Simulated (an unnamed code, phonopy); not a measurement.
# NbC (Niobocarbide): optical frequency at Gamma without the LO-TO term against V/V0, fitted and tested on a withheld row

System: NbC (Niobocarbide), 1 Nb and 1 C in the cell, space group Fm-3m. Cell as run: a = 3.130, b = 3.130, c = 3.130 Å, angles 60.0, 60.0, 60.0°, 2 atoms. From the study “NbC (Niobocarbide, Fm-3m): a volume series of phonon spectra”.

Method: DFT LDA, scalar-relativistic, plane waves, PAW; PAW set soft_1 (unnamed code). Settings shared by all rows: cutoff 420 eV.

The table, with one value held back:

| V/V0 | optical frequency at Gamma without the LO-TO term (cm⁻¹) |
| --- | --- |
| 0.97 | 587.17 |
| 0.985 | ? |
| 1 | 554.57 |
| 1.015 | 538.60 |
| 1.03 | 522.85 |
| 1.05 | 502.15 |

**Question.** What optical frequency at Gamma without the LO-TO term should the row at V/V0 = 0.985 hold? Fit a suitable law to the other rows.

**Law.** A mode with a constant Grüneisen parameter γ obeys ln ω = const − γ ln V, a straight line in u = ln(V/1.015). In symbols, ln ω = c0 + c1 u, with optical frequency at Gamma without the LO-TO term in cm⁻¹.

**Fit.** Least squares on 5 rows: the means are -0.002333 for u and 6.29214 for ln ω; the sums about the means are Sxx = 0.00361546 and Sxy = -0.00712389. So c1 = Sxy/Sxx = -1.9704 and c0 = 6.29214 − c1 × (-0.002333) = 6.28754.

| V/V0 | u | ln ω | computed | fit | computed − fit |
| --- | --- | --- | --- | --- | --- |
| 0.97 | -0.045348 | 6.3753 | 587.17 | 588.098 | -0.928 |
| 1 | -0.014889 | 6.3182 | 554.57 | 553.841 | 0.729 |
| 1.015 | 0 | 6.2890 | 538.60 | 537.829 | 0.771 |
| 1.03 | 0.01467 | 6.2593 | 522.85 | 522.505 | 0.345 |
| 1.05 | 0.033902 | 6.2189 | 502.15 | 503.075 | -0.925 |

The slope gives γ = −c1 = 1.97: the frequency falls as the cell expands.

**Prediction.** At V/V0 = 0.985, u = -0.030002, the fit gives ln ω = 6.3467, so the law predicts 570.581 cm⁻¹. The computed value is 570.75 cm⁻¹, 0.169 above the prediction (under 0.1 % of it). The row lies between fitted rows, so this is an interpolation.

Wall times in the study that this comes from, which may hold more runs than are used here (unnamed code, LDA, NbC, 2 atoms, cutoff 420 eV), all on 8 threads of Arm Neoverse V1, shared host:

| run | k-mesh | q-mesh | runs | wall time |
| --- | --- | --- | --- | --- |
| SCF | 8×8×8 | – | 1 | 0.9 s |
| cell relaxation | 8×8×8 | – | 1 | 1.1 s |
| cell relaxation | 16×16×16 | – | 2 | 1.8 to 2.3 s each |
| DFPT phonons | 16×16×16 | 4×4×4 | 6 | 2.2 to 2.3 min each |
| SCF | 16×16×16 | – | 5 | 0.73 to 1.3 s each |

[Hosts, paths, dates, database ids (printed as entryN), source tags and the programs' standing remarks are cut or masked in the printed files.]

[A step with changed settings may run another functional than the one named; its input shows which.]
